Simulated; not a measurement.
Rows from a G0W0 calculation on HfO2 (P2_1/c) (G0W0 on PBE, plane waves, PAW; 4×4×4 mesh, 758 empty bands, screening to 180 eV), in eV. Spin-orbit coupling is left out.

```csv
row,k,band,start,Σx,Σc at the solution,Vxc
A,"(-0.500, 0.000, 0.000)",c1,18.275,-11.261,-4.643,-16.628
B,Γ,v1,14.121,-26.157,4.448,-20.892
C,Γ,c1,18.706,-10.274,-4.765,-15.699
D,"(-0.500, 0.000, 0.000)",v1,14.028,-25.960,4.435,-20.701
E,Γ,c2,19.272,-11.615,-5.139,-17.598
F,"(-0.500, 0.000, 0.000)",c2,19.320,-11.790,-4.947,-17.570
```

**Question.** Give the quasiparticle energies and the shift of each level.

The quasiparticle equation reads E = start + Σx + Σc(E) − Vxc.

```csv
row,E (eV),shift (eV)
A,19.000,+0.725
B,13.304,−0.817
C,19.366,+0.660
D,13.204,−0.825
E,20.115,+0.844
F,20.153,+0.833
```

The gap over the computed points goes from 4.15 eV to 5.70 eV.

Limits: not at the basis limit; no spin-orbit coupling.

Wall times in the study that this comes from, which may hold more runs than are used here (HfO2, 12 atoms), all on 1 × NVIDIA H100 80GB HBM3 (shared by up to 6 runs) with 3 threads of AMD EPYC 7R13 (Zen 3), shared host:

| run | level | k-mesh | cutoff | empty bands | screening cutoff | frequencies | runs | wall time |
| --- | --- | --- | --- | --- | --- | --- | --- | --- |
| SCF and bands | PBE | 4×4×4 | 420 eV | – | – | – | 1 | 11 s |
| G0W0 | PBE | 2×2×2 to 4×4×4 | 350 eV to 930 eV | 124 to 1124 | 54 eV to 234 eV | contour deformation; plasmon pole | 8 | 10 s to 10 min each |
| SCF and bands | HSE06 | 4×4×4 | 420 eV | – | – | – | 1 | 58 s |
| SCF and bands | r2SCAN | 4×4×4 | 500 eV | – | – | – | 1 | 4.6 s |
| SCF and bands | PBE, spin-orbit | 4×4×4 | 420 eV | – | – | – | 1 | 13 s |
| G0W0 | HSE06 | 4×4×4 | 420 eV | 758 | 180 eV | contour deformation | 1 | 6.6 min |
| SCF and optical response | PBE | 4×4×4 | 420 eV | – | – | – | 1 | 78 s |
| dielectric response | PBE | 4×4×4 | 420 eV | – | – | – | 1 | 73 s |
| G0W0 (altered settings) | PBE | 2×2×2 | 420 eV | 146 | 2 eV | contour deformation | 1 | 14 s |
| SCF and bands | PBE0 | 4×4×4 | 420 eV | – | – | – | 1 | 66 s |
| SCF and bands | LDA | 4×4×4 | 420 eV | – | – | – | 1 | 11 s |
| SCF and bands | PBEsol | 4×4×4 | 420 eV | – | – | – | 1 | 9.4 s |
| G0W0 | PBEsol | 4×4×4 | 420 eV | 758 | 180 eV | contour deformation | 1 | 2.6 min |
| SCF and bands | dielectric-dependent PBE0 | 4×4×4 | 420 eV | – | – | – | 1 | 83 s |

[Paths, hosts, dates, memory and timing lines, banners, echoed tables and standing remarks are left out of the program output.]

[Logs are printed without paths, hosts, clocks, repeated set-up lines and the standing remarks that a program may print on its own settings, such as how far it seeks lower states.]

[Runs of the session that timed out or met a known fault of the program may be left out.]

[Cells called generated may have been cut or substituted from an entry of the Crystallography Open Database or the Materials Project.]

[Hosts, paths, dates, database ids (printed as entryN), source tags and the programs' standing remarks are cut or masked in the printed files.]
